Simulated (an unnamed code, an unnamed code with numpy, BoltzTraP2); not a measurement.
# Carriers in BN, part 4 of 4

Aim: where do the bands of BN have their extrema, how heavy are electrons and holes, and what Seebeck coefficient follows?

unnamed code; DFT LDA, scalar-relativistic, plane waves, PAW.

So far. Step 8 (Curvature at the band edges): The refined gap is 3.273 eV, 125 meV under the value on the ground-state mesh, which misses an extremum. Step 9 (Transport from the interpolated bands): The thermal density-of-states mass of electrons, 0.71 mₑ, agrees with 0.72 mₑ from the curvature and the valley count.

### Step 10. The same bands in BoltzTraP2

A public code on the same bands checks the own sums.

This step: DFT LDA, scalar-relativistic, plane waves, PAW; rigid bands, constant relaxation time (BoltzTraP2 26.3.1).

The run is started by

```sh
$ btp2 -vv -n 2 interpolate -m 5 -e -0.13 -E 0.13 boltztrap.boltztrap
$ btp2 -vv -n 2 integrate interpolation.bt2 300:801:250
```

Numbers of over 12 decimals in the logs are rounded to 6 here.

Output:

```text
[... loader messages cut ...]
INFO    │ successfully loaded a VASP calculation
INFO    │ Fermi energy: 0.241064
INFO    │ Number of independent second-order linear response tensors: 3
INFO    │ Nvalence (before BANDANA) = 8.0
INFO    │ BANDANA output
INFO    │ 2 -0.088385 0.125563 True
INFO    │ 3 0.027503 0.178638 True
INFO    │ 4 0.303487 0.547414 True
INFO    │ Nvalence (after BANDANA chops off low and high lying bands) = 4.0
INFO    │ there are 280 irreducible k points in the input
INFO    │ 1400 irreducible k points have been requested
INFO    │ 8 unique rotations
INFO    │ 11200 total k points in the sphere
INFO    │ 1600 irreducible k points have been generated
INFO    │ the interpolation took 0.166 s
INFO    │ about to save the results to <dir>
INFO    │ saving the results took 0.028 s
INFO    │ successfully loaded a BT2 calculation
INFO    │ Fermi energy: 0.241064
INFO    │ sucessfully loaded interpolation.bt2
INFO    │ rebuilding the bands took 0.14 s
INFO    │ computing the DOS took 0.0676 s
INFO    │ smoothing the DOS took 0.000634 s
INFO    │ Temperatures: [300. 550. 800.]
INFO    │ Fermi level from DFT: 0.241064
INFO    │ Refined Fermi level: 0.243224
INFO    │ Intrinsic chemical potential for each T: [0.24322405 0.24322405 0.24322405]
INFO    │ Chemical potentials: [-0.06413743 -0.06366274 -0.06318805 ...  0.52257884  0.52305353
INFO    │   0.52352822]
INFO    │ computing the FD moments took 0.436 s
INFO    │ trace output file: interpolation.trace
INFO    │ conductivity/seebeck output file: interpolation.condtens
INFO    │ Hall coefficient output file: interpolation.halltens
INFO    │ JSON output file: interpolation.btj
```

Run time: 4 s. Hardware: 2 threads of Arm Neoverse V2, shared host; peak memory 0.35 GiB.

Resolved: 1.6 or more steps of the interpolation mesh to the thermal or Fermi wavevector, and some 400 points in the thermal shell; interpolated between the rows of .condtens and .halltens to the stated doping. Transport, by row:

```
T (K)  doping (cm^-3, + holes)  mu - E_VBM (eV)  S x (uV/K)  S y (uV/K)  S z (uV/K)  sigma/tau x (1/(Ω m s))  sigma/tau y (1/(Ω m s))  sigma/tau z (1/(Ω m s))  kappa_e/tau x (W/(m K s))  kappa_e/tau y (W/(m K s))  kappa_e/tau z (W/(m K s))  R_H xyz, B along z (cm³/C)  resolved by the mesh
  300                 -1.00e21            3.725       -18.9       -29.4       -45.9                  7.49e18                  3.23e19                  1.15e20                    4.72e13                    2.49e14                    8.22e14                    -0.00646                    no
  300                 -3.00e20            3.489       -34.9       -58.2       -51.7                  2.88e18                  1.07e19                  3.39e19                    2.16e13                    7.15e13                    2.82e14                     -0.0211                    no
  300                 -1.00e20            3.375       -83.5       -97.9      -103.6                  1.09e18                  3.57e18                  1.24e19                    7.75e12                    2.38e13                    7.96e13                     -0.0643                    no
  300                 -3.00e19            3.307      -178.2        -169      -163.6                  3.41e17                  1.09e18                  3.80e18                    1.80e12                    6.69e12                    2.43e13                      -0.212                    no
  300                 -1.00e19            3.266      -253.6      -250.8      -252.6                  1.11e17                  3.66e17                  1.27e18                    7.24e11                    2.21e12                    7.03e12                      -0.634                    no
  300                 -1.00e18            3.201      -431.4      -442.3      -453.6                  1.19e16                  3.71e16                  1.24e17                    8.02e10                    2.17e11                    6.30e11                       -6.26                    no
  300                  1.00e18           0.0962       570.2       551.2       566.6                  3.17e16                  1.52e16                  3.98e16                    1.85e11                    8.37e10                    2.12e11                        5.23                    no
  300                  1.00e19           0.0352       374.6       354.4       368.5                  3.16e17                  1.50e17                  4.00e17                    1.82e12                    8.43e11                    2.16e12                       0.522                    no
  300                  3.00e19           0.0035       284.5       263.5       274.7                  9.55e17                  4.46e17                  1.21e18                    5.33e12                    2.56e12                    6.69e12                       0.173                    no
  300                  1.00e20          -0.0386       185.1       171.7       175.7                  3.35e18                  1.44e18                  4.06e18                    1.76e13                    8.70e12                    2.44e13                      0.0512                    no
  300                  3.00e20          -0.0955        96.1       104.5       109.6                  9.65e18                  4.05e18                  1.14e19                    7.25e13                    2.75e13                    8.43e13                      0.0171                    no
  300                  1.00e21          -0.2087        47.5        56.3        47.7                  4.04e19                  1.35e19                  4.13e19                    1.86e14                    9.32e13                    2.87e14                     0.00316                    no
  550                 -1.00e21            3.718       -30.3       -47.5         -54                  6.97e18                  3.28e19                  1.14e20                    8.58e13                    4.33e14                    1.46e15                    -0.00642                    no
  550                 -3.00e20             3.48       -77.9       -91.1       -92.3                  2.86e18                  1.06e19                  3.60e19                    3.34e13                    1.29e14                    4.49e14                     -0.0212                    no
  550                 -1.00e20            3.358      -143.7      -154.7      -154.8                  1.06e18                  3.57e18                  1.24e19                    1.12e13                    4.09e13                    1.40e14                     -0.0638                    no
  550                 -3.00e19            3.273      -236.1      -243.5      -243.6                  3.30e17                  1.08e18                  3.72e18                    3.23e12                    1.19e13                    4.09e13                      -0.213                    no
  550                 -1.00e19            3.212      -326.5        -333      -333.6                  1.11e17                  3.61e17                  1.24e18                    1.08e12                    3.91e12                    1.33e13                      -0.637                    no
  550                 -1.00e18            3.099      -522.1      -528.9      -530.3                  1.11e16                  3.62e16                  1.24e17                    1.09e11                    3.88e11                    1.31e12                       -6.36                    no
  550                  1.00e18           0.2271       651.7       639.2       648.6                  3.28e16                  1.41e16                  4.00e16                    3.62e11                    1.50e11                    4.44e11                        4.79                    no
  550                  1.00e19           0.1169       453.9       441.6       450.8                  3.28e17                  1.40e17                  4.00e17                    3.65e12                    1.51e12                    4.47e12                       0.477                    no
  550                  3.00e19           0.0626       360.3       348.6       357.3                  9.87e17                  4.19e17                  1.20e18                    1.10e13                    4.55e12                    1.35e13                       0.158                    no
  550                  1.00e20          -0.0024       260.1       250.3       258.1                  3.31e18                  1.38e18                  4.00e18                    3.79e13                    1.53e13                    4.62e13                      0.0467                    no
  550                  3.00e20           -0.076       177.7       169.5       176.8                  9.94e18                  4.05e18                  1.20e19                    1.21e14                    4.67e13                    1.43e14                      0.0146                    no
  550                  1.00e21          -0.1976        99.3        97.8       103.2                  3.44e19                  1.31e19                  4.04e19                    4.31e14                    1.58e14                    5.24e14                     0.00324                    no
  800                 -1.00e21            3.707       -48.1       -67.4       -70.4                  6.73e18                  3.24e19                  1.13e20                    1.34e14                    5.97e14                    2.07e15                    -0.00641                    no
  800                 -3.00e20            3.466      -106.8      -124.8      -125.1                  2.74e18                  1.04e19                  3.59e19                    4.22e13                    1.78e14                    6.17e14                     -0.0212                    no
  800                 -1.00e20            3.331        -183      -198.9      -198.7                  1.00e18                  3.53e18                  1.22e19                    1.42e13                    5.73e13                    1.98e14                     -0.0638                    no
  800                 -3.00e19            3.225      -279.5      -293.6      -293.6                  3.12e17                  1.07e18                  3.68e18                    4.21e12                    1.68e13                    5.81e13                      -0.213                    no
  800                 -1.00e19            3.142      -371.9      -385.4      -385.6                  1.05e17                  3.56e17                  1.23e18                    1.40e12                    5.57e12                    1.92e13                      -0.638                    no
  800                 -1.00e18             2.98      -569.1      -582.4      -582.7                  1.05e16                  3.57e16                  1.23e17                    1.39e11                    5.55e11                    1.90e12                       -6.38                    no
  800                  1.00e18           0.3753       708.6       695.6       706.5                  3.32e16                  1.35e16                  4.01e16                    5.65e11                    2.11e11                    6.78e11                        4.13                    no
  800                  1.00e19           0.2157       510.7       497.7       508.6                  3.32e17                  1.35e17                  4.01e17                    5.69e12                    2.12e12                    6.82e12                       0.412                    no
  800                  3.00e19           0.1382       416.8         404       414.8                  9.98e17                  4.04e17                  1.20e18                    1.71e13                    6.36e12                    2.05e13                       0.136                    no
  800                  1.00e20           0.0491       315.7       303.3       313.9                  3.33e18                  1.34e18                  4.01e18                    5.78e13                    2.13e13                    6.91e13                        0.04                    no
  800                  3.00e20          -0.0436       228.5       216.7       227.1                  1.00e19                  3.95e18                  1.20e19                    1.78e14                    6.42e13                    2.11e14                      0.0124                    no
  800                  1.00e21          -0.1785       146.3       134.5       145.8                  3.37e19                  1.27e19                  4.02e19                    6.31e14                    2.15e14                    7.37e14                     0.00284                    no
```

### Step 11. Transport again, with the gap or the interpolation changed

Another number of star functions tests whether the interpolation has settled.

This step: DFT LDA, scalar-relativistic, plane waves, PAW (unnamed code with numpy post-processing).

Numbers from this step:

```yaml
hole_density_of_states_mass_at_300_k: 1.3 m_e, all valleys
electron_density_of_states_mass_at_300_k: 0.71 m_e, all valleys; rough where light
```

Mean of the diagonal. The Seebeck coefficient by p-type doping:

```
p-type doping (cm^-3)  600 K (μV/K)  900 K (μV/K)
               1.0e17           862           923
               1.0e18           664           725
               3.0e18           570           630
               1.0e19           466           527
               3.0e19           372           432
               1.0e20           272           331
               3.0e20             -           242
               1.0e21           111           157
```

Settings: bands on 12×12×12 points, 368 star functions (1 a point), sums on 48×48×48; no shift of the gap.

For p-type 1e18 cm⁻³ at 900 K the Seebeck coefficient goes from 722 to 725 µV/K.

### Step 12. Summary of results

```json
{
 "gap": "3.273 eV, indirect",
 "valence-band maximum": "k = (-0.5, -0.64, -0.14)",
 "conduction-band minimum": "T",
 "electron masses (mₑ)": "0.211, 0.748, 2.32",
 "hole masses (mₑ)": "0.653, 0.766, 1.87",
 "hole valleys": "2",
 "Seebeck coefficient at 300 K, p-type 1e19 cm⁻³ (x, y, z)": "367, 364, 369 µV/K"
}
```

What this shows: BN has an indirect gap of 3.27 eV at this level, from k = (-0.5, -0.64, -0.14) to T, with conductivity masses of 0.46 mₑ (from the curvature) for electrons and 0.89 mₑ for holes. The conduction valley is strongly anisotropic: its heaviest mass is 11 times its lightest. Between 1e17 and 1e18 cm⁻³ the Seebeck coefficient of holes falls by 198 µV/K, the (k/e) ln 10 = 198 µV/K a decade of a non-degenerate gas. The Lorenz number goes from 1.91 there (1.86 for one parabolic band at constant τ) to 2.39 at 1e21 cm⁻³, near the degenerate limit of 2.44, in 1e-8 V²/K². Semilocal functionals usually give gaps that are too small, and light masses that are too light along with them.

[Launcher and loader lines and one remark on files are left out of these logs.]

[Logs are printed without paths, hosts, clocks, repeated set-up lines and the standing remarks that a program may print on its own settings, such as how far it seeks lower states.]

[Hosts, paths, dates, database ids (printed as entryN), source tags and the programs' standing remarks are cut or masked in the printed files.]
